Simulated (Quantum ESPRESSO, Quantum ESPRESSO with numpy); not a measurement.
# LiCl: Seebeck coefficient, 600 K against p-type doping, fitted and tested on a withheld row

System: LiCl, 2 Li and 2 Cl in the cell, space group P6_3mc. Cell as run: a = 3.800, b = 3.800, c = 6.038 Å, angles 90.0, 90.0, 120.0°, 4 atoms. From the study “LiCl: band edges, effective masses and transport”.

Method: DFT LDA, scalar-relativistic, plane waves, PseudoDojo stringent norm-conserving pseudopotentials (Quantum ESPRESSO 7.5). Settings shared by all rows: cutoff 96 Ry. Semilocal functionals usually give gaps that are too small, and light masses that are too light along with them.

Mean of the diagonal.

Computed values, one withheld:

```
p-type doping (cm⁻³)  Seebeck coefficient, 600 K (μV/K)
            1.000e17                                  ?
            1.000e18                              756.8
            3.000e18                              662.2
            1.000e19                              558.9
            3.000e19                              465.3
            1.000e20                              365.1
            3.000e20                              279.6
            1.000e21                              198.5
```

Q: Fit the rows given and predict the Seebeck coefficient, 600 K at p-type doping = 1.000e17 cm⁻³.

**Law.** For a non-degenerate semiconductor the Seebeck coefficient moves by (k/e) ln 10 = 198 μV/K for each decade of carriers, a straight line in log10 n. Only rows with |S| over 200 μV/K (a picked bound, near the onset of degeneracy) and past any maximum of |S| are used. In symbols, S = c0 + c1 log10 n, with Seebeck coefficient, 600 K in μV/K.

**Fit.** Least squares on 6 rows: the means are 19.2385 for log10 n and 514.65 for the value; the sums about the means are Sxx = 4.34129 and Sxy = -839.577. So c1 = Sxy/Sxx = -193.393 and c0 = 514.65 − c1 × 19.2385 = 4235.25.

```
p-type doping (cm⁻³)  log10 n  computed     fit  computed − fit
            1.000e18       18     756.8  754.18            2.62
            3.000e18   18.477     662.2  661.93            0.27
            1.000e19       19     558.9  560.78           -1.88
            3.000e19   19.477     465.3  468.53           -3.23
            1.000e20       20     365.1  367.39           -2.29
            3.000e20   20.477     279.6  275.14            4.46
```

The slope is -193 μV/K a decade, 97 % of the non-degenerate 198.

**Prediction.** At p-type doping = 1.000e17 cm⁻³, log10 n = 17, so the law predicts 947.57 μV/K. The computed value is 955.2 μV/K, 7.63 above the prediction (0.8 % of it). The row lies beyond the fitted rows, so this is an extrapolation. The miss is 2.8 times the rms residual of the fit, 2.77.

Wall times in the study that this comes from, which may hold more runs than are used here (Quantum ESPRESSO's pw.x, LDA, LiCl, 4 atoms, cutoff 96 Ry), all on 4 MPI ranks of Arm Neoverse N1, shared host:

| run | k-mesh | dense mesh | runs | wall time |
| --- | --- | --- | --- | --- |
| SCF | 6×6×4 | – | 2 | 17 to 22 s each |
| cell relaxation | 6×6×4 | – | 1 | 4 min |
| states at fixed density | 18×18×10 | 18×18×10 | 1 | 2.9 min |
| bands at fixed density | – | – | 2 | 61 to 74 s each |

Each time is that of one step. Some steps read the files of earlier runs, which need not all be listed here.

[Launcher and loader lines and one remark on files are left out of these logs.]

[Logs are printed without paths, hosts, clocks, repeated set-up lines and the standing remarks that a program may print on its own settings, such as how far it seeks lower states.]

[Hosts, paths, dates, database ids (printed as entryN), source tags and the programs' standing remarks are cut or masked in the printed files.]
